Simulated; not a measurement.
# GaBO3 (R-3c):H_O, thermodynamic levels from a 80-atom cell, part 2 of 2

Charge states of H_O in GaBO3 (R-3c), set against the band edges. Model: a cell of 80 host atoms with 1 O taken out and 1 H put in.

Place-levels on PBEsol runs: charge-transition levels and formation energies with image-charge correction and potential alignment at the atomic sites.

So far. Step 3 (Placing the levels, PBEsol): Under PBEsol the gap is 4.17 eV, (+2/+1) 0.00 (with band filling), (+1/0) 4.17 (with band filling), (0/−1) 3.93 (with band filling) eV; the steps are inverted, so the lowest state changes at (+1/−1) 4.05 eV.

### Step 3. Placing the levels, PBEsol (continued)

Levels between the charges placed, in eV above the valence top:

```tsv
	gap (eV)	(+2/+1)	(+1/0)	(0/−1)
PBEsol	4.17	0.00	4.17	3.93
```

Corrections by state:

```tsv
charge	moment (μB)	image terms and alignment (eV)	band filling (eV)	ε used	over the lowest of its charge, as the program ranks them, band filling apart (eV)
+2	1.0	0.322	-0.411	principal values (10.39, 10.39, 11.08)	0.000
+1	0.0	0.071	-	principal values (10.39, 10.39, 11.08)	0.000
0	1.0	0.000	-0.180	-	0.000
−1	0.0	0.567	-	principal values (10.39, 10.39, 11.08)	0.000
```

The charged structures listed were also run neutral, and place-levels reads from each pair, by the potential or the spins, how wide the charge is by which they differ; that can be the carrier of either run.

```tsv
charge	rms radius (Å)	spread where it is widest against the cell (Å)	wide from (Å)	reading
+2	4.9	2.85	1.32	wide
+1	3.7	2.23	1.32	wide
−1	1.9	1.23	1.32	narrow
```

The neutral runs of these pairs need not share the spin of the lowest neutral state, and very wide values only mean spread over the cell.

From the program's caveats on the states, each cut to its opening words:

- charge +2 (1 μB): it parts from the run at its places by a charge that spreads by about 2.8 Å along one vector (1.3 Å or more is wide), by its potential at epsilon [3.9, 3.9, [...]
- charge +2 (1 μB): a band-filling correction moves a carrier to the host's band edge, which changes its energy by -0.411 eV
- charge +2 (1 μB): its displacements don't fall off away from the defect: farther atoms stand 0.031 Å off the host's places
- charge +1: it parts from the run at its places by a charge that spreads by about 2.2 Å along one vector (1.3 Å or more is wide), by its potential at epsilon [3.9, 3.9, [...]
- charge +1: the far atoms show a dipole or second moment of the defect's charge, for which the correction takes or leaves out 0.089 eV: further moments aren't read, and [...]
- charge +1: its displacements don't fall off away from the defect: farther atoms stand 0.032 Å off the host's places
- charge 0 (1 μB): a band-filling correction moves a carrier to the host's band edge, which changes its energy by -0.180 eV
- charge 0 (1 μB): its displacements don't fall off away from the defect: farther atoms stand 0.029 Å off the host's places
- charge 0 (1 μB): its moments are held at its close (magnetization.spin_locking), by a field of 0.212 eV a Bohr magneton, and its energy and levels are of the state that this [...]
- charge −1: the far atoms show a dipole or second moment of the defect's charge, for which the correction takes or leaves out 0.292 eV: further moments aren't read, and [...]
- charge −1: its displacements don't fall off away from the defect: farther atoms stand 0.033 Å off the host's places

Chemical potentials of the elements' reference phases, run alike. Formation energies (elemental references), with the Fermi level at the valence top and at the conduction bottom (gap 4.17 eV):

```tsv
charge	at valence top (eV)	at conduction bottom (eV)	correction included (eV)
+2	2.18	10.51	-0.09
+1	2.18	6.34	0.07
0	6.34	6.34	-0.18
−1	10.27	6.11	0.57
```

Fermi level (eV), lowest formation energy (eV) and a bar from the least value:
```
     0.00       2.18 
     0.38       2.56 ###
     0.76       2.93 ######
     1.14       3.31 #########
     1.51       3.69 ############
     1.89       4.07 ##############
     2.27       4.45 #################
     2.65       4.83 ####################
     3.03       5.21 #######################
     3.41       5.59 ##########################
     3.79       5.97 #############################
     4.17       6.11 ##############################
```

### Step 4. place-levels, LDA

LDA on the same structure is run to see how far the result rests on the functional, though not on the errors that semilocal functionals share; the sampling changes too, to one point at (¼, ¼, ¼), so differences hold both changes.

Contents of qm1.lda/input.yaml:

```yaml
crystal:
  checkpoint: "../qm1.relax.run"
  host: checkpoint
total_charge: -1
basis:
  ecutwfc: 420
  xc_grid: 2
hamiltonian:
  xc: lda
kpoints:
  mp_grid: { grid: [1, 1, 1], shift: [0.25, 0.25, 0.25] }
scf:
  occupations: { method: fermi_dirac, width: 0.01 }
  max_iter: 80
output:
  forces: true
  eigenvalues: true
  charged_corrections:
    epsilon: [3.9, 3.9, 3.48]
    static_epsilon: [10.39, 10.39, 11.08]
    defect_position: [0.625, 0.474462, 0.275538]
checkpoint:
  write: "../qm1.lda.run"
  compress: false
  write_wavefunctions: false
  write_every: 100000
```

It took 17 s on 4 threads of Arm Neoverse V2, shared host; peak memory 1.5 GiB; 63 s of CPU time.

Contents of levels.lda.yaml:

```yaml
host:
  run: host.lda.run
  levels_from: { run: edges.lda.run }
states: [qm1.lda.run, q0_M1.lda.run, qp1.lda.run, qp2_M1.lda.run]
geometry_from:
  qm1.lda.run: qm1.relax.run
  q0_M1.lda.run: q0_M1.relax.run
  qp1.lda.run: qp1.relax.run
  qp2_M1.lda.run: qp2_M1.relax_smeared.run
  host.lda.run: host.relax.run
chemical_potentials:
  O:
    energy: -552.351713
    dataset: "<sha256 of the dataset>"
  H:
    energy: -15.478237
    dataset: "<sha256 of the dataset>"
```

Launch:

```sh
> dft place-levels levels.lda.yaml -- --threads 4 --pin off --max-ram 7536MiB
```

Numbers of over 12 decimals in the logs are rounded to 6 here.

Log:

```text
[...]
(+1/0) 4.006 eV above the valence edge, 0.154 eV under the conduction edge
(0/-1) 4.143 eV above the valence edge, 0.017 eV under the conduction edge
formation energy of charge +2: +2.327 eV with the Fermi level at the valence edge
formation energy of charge +1: +2.327 eV with the Fermi level at the valence edge
formation energy of charge 0: +6.333 eV with the Fermi level at the valence edge
formation energy of charge -1: +10.475 eV with the Fermi level at the valence edge
  edges by lda of host.levels_from (edges.lda.run), its mesh sampled to repeats of 32.09 Å (the valence edge +0.029 eV and the conduction edge -0.043 eV from those of the host's own run), gap 4.160 eV; the host is sampled to repeats of 9.17 Å
[... the lines on each state left out ...]
```

It took 0.23 s on 4 threads.

Under LDA the gap is 4.16 eV, (+2/+1) 0.00 (with band filling), (+1/0) 4.01, (0/−1) 4.14 eV; the stage before (PBEsol, at other k-points) gave a gap of 4.17 eV and levels within 0.22 eV of these.

### Step 5. The ladder

Levels between neighbouring charges, in eV above each run's own valence top:

```tsv
	gap (eV)	(+2/+1)	(+1/0)	(0/−1)	CPU time a state at this stage (restarts are quicker than cold starts)
PBEsol, 2×2×2 shifted mesh	4.17	0.00	4.17	3.93	8.3 min
LDA on PBEsol structures, (¼, ¼, ¼)	4.16	0.00	4.01	4.14	1.9 min
```

### Step 6. Summary of results

```json
{
  "gap of the host": "4.17 eV (PBEsol)",
  "level (plus 2/plus 1)": "0.00 eV above the valence top (-0.41 eV above the valence top without the band-filling term)",
  "level (plus 1/0)": "4.17 eV above the valence top, at the conduction bottom, not a change between lowest states (4.35 eV above the valence top without the band-filling term)",
  "level (0/minus 1)": "3.93 eV above the valence top, not a change between lowest states (3.75 eV above the valence top without the band-filling term)",
  "level (plus 1/minus 1)": "4.05 eV above the valence top",
  "lowest of the charges placed, just above the valence top (0.02 eV)": "+1",
  "lowest of the charges placed, just below the conduction bottom (0.02 eV)": "−1",
  "lowest formation energy at mid-gap of the charges run, elemental references": "4.26 eV"
}
```

Of the charges placed (−1, 0, +1 and +2), the lowest changes at 4.05 eV (+1/−1) above the valence top, in a gap of 4.17 eV. (+1/−1) lies nearer to a band edge than the share of the finite-size correction in it (0.25 eV), and that correction holds for a localised charge alone. (+1/−1) passes over charge 0, which lies 0.12 eV above the two there; a lower structure or spin state of it, if missed, would change that. Charges below −1 were not placed, so these runs say nothing of levels that involve them. States placed: +2 at 1 μB; +1 at 0 μB; 0 at 1 μB; −1 at 0 μB. Other spin states or structures, where not listed, weren't placed. The program finds carriers beyond a band edge of the host and adds a band-filling term at charge 0 (-0.18 eV) and +2 (-0.41 eV); steps to such a charge show no bound level, and a defect level inside a band would be read the same way. At charge −1 the atom put in ends up to 0.9 Å from its starting place, so the name tells the start alone and the levels can join different sites. H is taken at its element; compounds, which aren't counted here, bound the chemical potentials and would shift these formation energies. Limits: PBEsol makes the gap too small and tends to spread out bound carriers; where a gas molecule sets a chemical potential or the host's formation energy, its binding is uncorrected; force components of up to 0.31 eV/Å remain in a run at the final settings.

[Logs are printed without paths, hosts, clocks, repeated set-up lines and the standing remarks that a program may print on its own settings, such as how far it seeks lower states.]

[Hosts, paths, dates, database ids (printed as entryN), source tags and the programs' standing remarks are cut or masked in the printed files.]

[Where a table of states has a column of steps, it counts the stored structures, which are thinned; the runs took as many ionic steps or more.]

[A defect's name tells the site on which it was built; relaxed atoms can leave that site.]

[For some hosts the program warned that the k-mesh of the response run may be too coarse for force constants and the static dielectric constant; such warnings are not shown here.]
